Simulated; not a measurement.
# Shear constant, internal strain and optical frequency of cubic SiC from Keating's two-constant force field

Cubic silicon carbide grows on silicon under a large lattice mismatch. To relax the atoms of a strained film or a dislocation core I would like a force field cheap enough for many thousands of atoms. Keating's has only two constants, and C₁₁ and C₁₂ fix both. Before using it I want to know what it then says about C₄₄, the shift between the sublattices under shear, and the zone-centre optical frequency.

## What goes in

The elastic constants and the lattice constant are computed, by density-functional theory in the local density approximation (LDA). Starting structures of one or more of the runs came from the Crystallography Open Database.

| quantity | symbol | value | unit | origin |
| --- | --- | --- | --- | --- |
| elastic constant C₁₁, ions relaxed, 0 K | $C_{11}$ | 403.2 | GPa | computed [1] |
| elastic constant C₁₂, ions relaxed, 0 K | $C_{12}$ | 142.6 | GPa | computed [1] |
| cubic lattice constant | $a$ | 4.3290 | Å | computed [1] |
| mass of Si | $M_1$ | 28.085 | u | tabulated atomic mass (natural abundance) |
| mass of C | $M_2$ | 12.011 | u | tabulated atomic mass (natural abundance) |
| computed transverse optical frequency | $\tilde\nu_T$ | 797.6 | cm⁻¹ | computed [1] |
| computed longitudinal optical frequency | $\tilde\nu_L$ | 973.0 | cm⁻¹ | computed [1] |

[1] Computed: unnamed code, DFT LDA, scalar-relativistic, plane waves, PAW.

Constants: $c$ = 2.9979×10⁸ m/s; $u$ = 1.6605×10⁻²⁷ kg.

The runs behind the computed values (settings):

| task | program | k mesh | cutoff | occupations | volume an atom (Å³) | gap on the mesh (eV) |
| --- | --- | --- | --- | --- | --- | --- |
| elastic | unnamed code | 12×12×12 | 420 eV | gaussian 0.02 eV | 10.141 | 1.30 |
| phonons by linear response | unnamed code | 12×12×12 | 420 eV | fixed | 10.141 | 1.30 |

## The model

I assume that the energy depends only on bond lengths and on the angles between bonds sharing an atom, and that it is quadratic in the changes of the scalar products:

$$E=\frac{3\alpha}{8d^2}\sum_{\text{bonds}}[\Delta(\mathbf r\cdot\mathbf r)]^2+\frac{3\beta}{8d^2}\sum_{\text{pairs}}[\Delta(\mathbf r\cdot\mathbf r')]^2$$

Here $d$ is the bond length, and each bond and each pair of bonds at an atom is counted once. There are no charges, although Si–C bonds are polar.

Strain along the cube axes leaves the sublattices in place by symmetry, so the energy gives directly

$$C_{11}=\frac{\alpha+3\beta}{a},\qquad C_{12}=\frac{\alpha-\beta}{a}$$

An engineering shear $\gamma$ in the $xy$ plane also shifts one sublattice against the other along $z$, by $\zeta a\gamma/4$. Every bond then has $\Delta(\mathbf r\cdot\mathbf r)=\pm(a^2\gamma/8)(1-\zeta)$. Two of the six pairs at each atom change by $\mp(a^2\gamma/8)(1+\zeta)$, the other four not at all. The energy per volume is

$$\frac{E}{V}=\frac{\gamma^2}{2a}\left[\alpha(1-\zeta)^2+\beta(1+\zeta)^2\right]$$

The atoms are free to relax, so I minimise over $\zeta$:

$$\zeta=\frac{\alpha-\beta}{\alpha+\beta},\qquad C_{44}=\frac{4\alpha\beta}{a(\alpha+\beta)}$$

With $\beta=0$ the shear constant vanishes, as it should: springs along the bonds alone can't hold this open network against shear.

A rigid shift of the sublattices without strain has the force constant $4(\alpha+\beta)$, hence $\mu\omega^2=4(\alpha+\beta)$ with the reduced mass $\mu$.

## The numbers

Solving the first two relations for the constants, with 1 Å = $10^{-10}$ m and 1 GPa = $10^9$ N/m²:

$$\alpha=\frac{a(C_{11}+3C_{12})}{4}=\frac{4.3290\times10^{-10}\times(403.2+3\times142.6)\times10^9}{4}=89.93\ \text{N/m}$$

$$\beta=\frac{a(C_{11}-C_{12})}{4}=\frac{4.3290\times10^{-10}\times(403.2-142.6)\times10^9}{4}=28.20\ \text{N/m}$$

The ratio $\beta/\alpha=28.20/89.93=0.314$ measures the directional stiffness of the bonds. The internal-strain parameter follows:

$$\zeta=\frac{89.93-28.20}{89.93+28.20}=0.523$$

The shear constant is

$$C_{44}=\frac{4\times89.93\times28.20}{(89.93+28.20)\times4.3290\times10^{-10}}\times10^{-9}=198.4\ \text{GPa}$$

For the vibration I need the reduced mass,

$$\mu=\frac{28.085\times12.011}{28.085+12.011}=8.413\ \text{u}$$

and then, with a factor 100 to pass from m⁻¹ to cm⁻¹,

$$\tilde\nu_0=\frac{1}{2\pi\times2.9979\times10^8\times100}\sqrt{\frac{4\times(89.93+28.20)}{8.413\times1.6605\times10^{-27}}}=976.4\ \text{cm}^{-1}$$

The model gives one threefold frequency, while the full calculation has two transverse modes and a higher longitudinal one. For rigid point ions the dipole forces cancel in the sum of the three squared frequencies, so the fairest partner is

$$\bar\nu=\sqrt{\frac{2\times797.6^2+973.0^2}{3}}=860.1\ \text{cm}^{-1}$$

Real ions are polarisable, so I take this mean as an approximate measure of the short-range forces.

| quantity | by hand | reference | unit | hand value less reference |
| --- | --- | --- | --- | --- |
| C₄₄, against the strained-cell calculation with relaxed ions | 198.4 | 251.8 (a) | GPa | −53.4 (−21 %) |
| optical frequency, against the computed transverse optical mode | 976.4 | 797.6 (a) | cm⁻¹ | +179 (+22 %) |
| C₄₄, against measurement (C44) | 198.4 | 256 (b) | GPa | −57.6 (−22 %) |
| optical frequency, against the root mean square of two transverse and one longitudinal mode | 976.4 | 860.1 (a) | cm⁻¹ | +116 (+13.5 %) |

(a) Full calculation, as in [1].

(b) Measured: "Thermal Expansion of 3C-SiC Obtained from In-Situ X-ray Diffraction at High Temperature and First-Principal Calculations" (2022, PubMed Central 9505936); quoted earlier experiment; quoted from earlier work; sample and temperature not given.

## Weighing the misses

The shear constant comes out about a fifth too low, against both the LDA calculation and the measurement. The measured value is quoted from earlier work without sample or temperature, but it lies within 5 GPa of the computed one. The inputs can't be blamed: $C_{44}$ goes roughly as the 1.3 power of $C_{11}$ and the −0.3 power of $C_{12}$, and LDA errors of a few per cent in these move it by a few per cent.

The frequency is too high. Of the 179 cm⁻¹ by which it exceeds the transverse mode, the missing charges account, by this approximate measure, for about 62 cm⁻¹, the distance from that mode to the mean. The other 116 cm⁻¹ then belong to the short-range forces. The near-equality with the longitudinal mode is an accident, since a model without charges has no longitudinal mode of its own.

No other choice of the two constants would match both the computed $C_{44}$ and the mean frequency. Relaxation can only lower the energy, so $C_{44}$ can't exceed its value at $\zeta=0$, which is $(\alpha+\beta)/a$, here about 270 GPa. Bringing the frequency down to the mean cuts $\alpha+\beta$ by rather more than a fifth, and the ceiling falls to about 210 GPa, well below the computed $C_{44}$.

A coupling between stretching and bending is an obvious omission. I try adding

$$-\frac{3\tau}{8d^2}\sum_{\text{pairs}}[\Delta(\mathbf r\cdot\mathbf r)+\Delta(\mathbf r'\cdot\mathbf r')]\,\Delta(\mathbf r\cdot\mathbf r')$$

with $\tau>0$, so that opening an angle favours shorter bonds, as expected when the bonds gain s character.

- Under uniform expansion it adds $6\tau$ to $3\alpha+\beta$, and it leaves $C_{11}-C_{12}$ alone. The refitted $\alpha$ is therefore lower by $2\tau$.
- In the rigid shift it replaces $\alpha+\beta$ by $\alpha+\beta-2\tau$. With the refit, the total drop is $4\tau$.
- In the shear bracket it adds $2\tau(1-\zeta^2)$. With the refit, the net gain is $4\tau\zeta(1-\zeta)$.

Both results move the right way. Matching the mean frequency takes $4\tau$ of about 26 N/m. Since $\zeta(1-\zeta)$ is about a quarter, $C_{44}$ rises by only some 8 %, where 27 % is needed. I conjecture that longer-ranged forces, including the Coulomb part that the fit has absorbed into $\alpha$ and $\beta$, supply the rest.

## What this says about SiC

The bonds of cubic SiC resist shear more, and a relative shift of the sublattices less, than independent stretching and bending allow. A coupling of stretching and bending would move both results the right way, but it can't by itself mend the shear constant. The polar charge adds the splitting of the optical modes.

For a film on a (001) face, strained only along the cube axes, the fitted field gives the right elastic response by construction, as long as the remaining strain is small. (111) films and dislocations also call on $C_{44}$, which is a fifth too low. The strained-cell calculation with relaxed ions also involves a shift of the sublattices, but I left out the comparison with $\zeta$. The value 0.523 is therefore an untested prediction of the model, and I would not rely on it for atomic positions under shear. I would not use the field for phonons: besides the optical error, it misses the flattening of the transverse acoustic branch at the zone boundary, which needs forces of longer range or bond charges.

Measured cost of this study's runs, whether or not they are used above (LDA, SiC, 2 atoms), on shared hosts:

| run | k-mesh | cutoff | hardware | runs | wall time |
| --- | --- | --- | --- | --- | --- |
| cell relaxation | 10×10×10 | 590 eV | 4 threads of Arm Neoverse N1 | 1 | 4.1 s |
| elastic constants | 10×10×10 | 590 eV | 4 threads of Arm Neoverse N1 | 1 | 15 s |
| cell relaxation | 12×12×12 | 420 eV | 4 threads of Arm Neoverse N1 | 1 | 6.2 s |
| elastic constants | 12×12×12 | 420 eV | 4 threads of Arm Neoverse N1 | 1 | 17 s |
| cell relaxation | 10×10×10 | 420 eV | 4 threads of Arm Neoverse V1 | 2 | 2.6 to 2.7 s each |
| cell relaxation | 12×12×12 | 420 eV | 4 threads of Arm Neoverse V1 | 2 | 1.1 to 1.2 s each |
| DFPT phonons and Raman tensors | 12×12×12 | 420 eV | 4 threads of Arm Neoverse V1 | 1 | 31 s |
